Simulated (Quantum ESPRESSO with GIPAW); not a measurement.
# YH3C3O6: reducing one 1H shielding tensor by hand

A GIPAW calculation (PBEsol, plane-wave PAW, Quantum ESPRESSO with GIPAW in a patched development version; no macroscopic shape term) gives this shielding tensor, in ppm and Cartesian axes, for one H site of YH3C3O6 (atom 11; bound to C; site symmetry m):

```
     14.319        3.063       -0.041
      3.063       10.783       -0.024
      1.141        0.659       18.214
```

The cell is the R3m form of a database entry, atoms relaxed, static and at 0 K.

To turn shieldings into shifts, lines fitted to measured solids are used. 1H: δ = (29.71 − σ) / 1.204, zero at TMS, fitted to 11 measured values, from Ca(BH4)2, Ca(OH)2, CsH2PO4, LiBH4, LiH, MgH2, NaH, NaOH and NH4H2PO4, with a scatter of 0.61 ppm r.m.s., with σ taken with the shape term of a sphere (6.3 ppm here). Kinds of site that fitted badly were split off after the misses were seen, so the scatter is that of the points kept.

**Task.** Find the isotropic shielding, the principal values, span and skew, and the reduced anisotropy and asymmetry, and turn them into shifts.

1. The isotropic value is a third of the trace: (14.319 + 10.783 + 18.214) / 3 = 14.44 ppm.

2. Line positions depend to first order on the symmetric part alone, (σ + σᵀ)/2. The antisymmetric part, at most 0.59 ppm here, drops out. Less the isotropic value, the symmetric part is

```
     -0.120        3.063        0.550
      3.063       -3.656        0.318
      0.550        0.318        3.775
```

3. For this traceless matrix D, let p = tr(D²)/6 = 7.867 and q = det(D)/2 = -15.79. With φ = arccos(q / p^(3/2)) / 3 = 45.23°, the eigenvalues are 2√p cos(φ + 120°·m): 3.95, 1.47 and -5.42. So σ11 = 9.01, σ22 = 15.91 and σ33 = 18.39 ppm.

4. Span Ω = σ33 − σ11 = 9.37 ppm. Skew κ = 3(σ_iso − σ22)/Ω = -0.47.

5. In the Haeberlen order, zz is the value farthest from σ_iso (9.01), yy the nearest (15.91). The reduced anisotropy is σ_zz − σ_iso = -5.42 ppm and η = (σ_yy − σ_xx)/(σ_zz − σ_iso) = 0.46.

6. On the shift scale δ = (29.71 − σ − 6.30) / 1.204: δ_iso = 7.45 ppm, δ11 = 11.95, δ22 = 6.22, δ33 = 4.17 ppm. From the shielding alone, a static powder pattern of a rigid site has its edges at δ11 and δ33 and its peak at δ22; dipolar couplings among these abundant spins would blur it. The line's scatter, 0.61 ppm, is the least error to expect on δ_iso. The slope was fitted to isotropic values, so its use on principal values is an assumption. The sphere's term is a rough estimate taken as isotropic; its anisotropy can move the principal values by a few ppm, most in hexagonal and trigonal cells, where this build's susceptibility is unreliable.

Wall times in the study that this comes from, which may hold more runs than are used here (PBEsol, YH3C3O6, 13 atoms, k-mesh 5×5×5, cutoff 55 Ry), all on 4 MPI ranks of Arm Neoverse V1, shared host:

| program | run | wall time |
| --- | --- | --- |
| Quantum ESPRESSO's pw.x | SCF | 3.4 min |
| Quantum ESPRESSO's gipaw.x | NMR shieldings | 19 min |

Each time is that of one step. Some steps read the files of earlier runs, which need not all be listed here.

[Banner, clock, file and message-heading lines were taken out of the pw.x and gipaw.x logs.]

[Logs are printed without paths, hosts, clocks, repeated set-up lines and the standing remarks that a program may print on its own settings, such as how far it seeks lower states.]

[Hosts, paths, dates, database ids (printed as entryN), source tags and the programs' standing remarks are cut or masked in the printed files.]

[This study's Quantum ESPRESSO runs used a patched development version (8.0dev).]
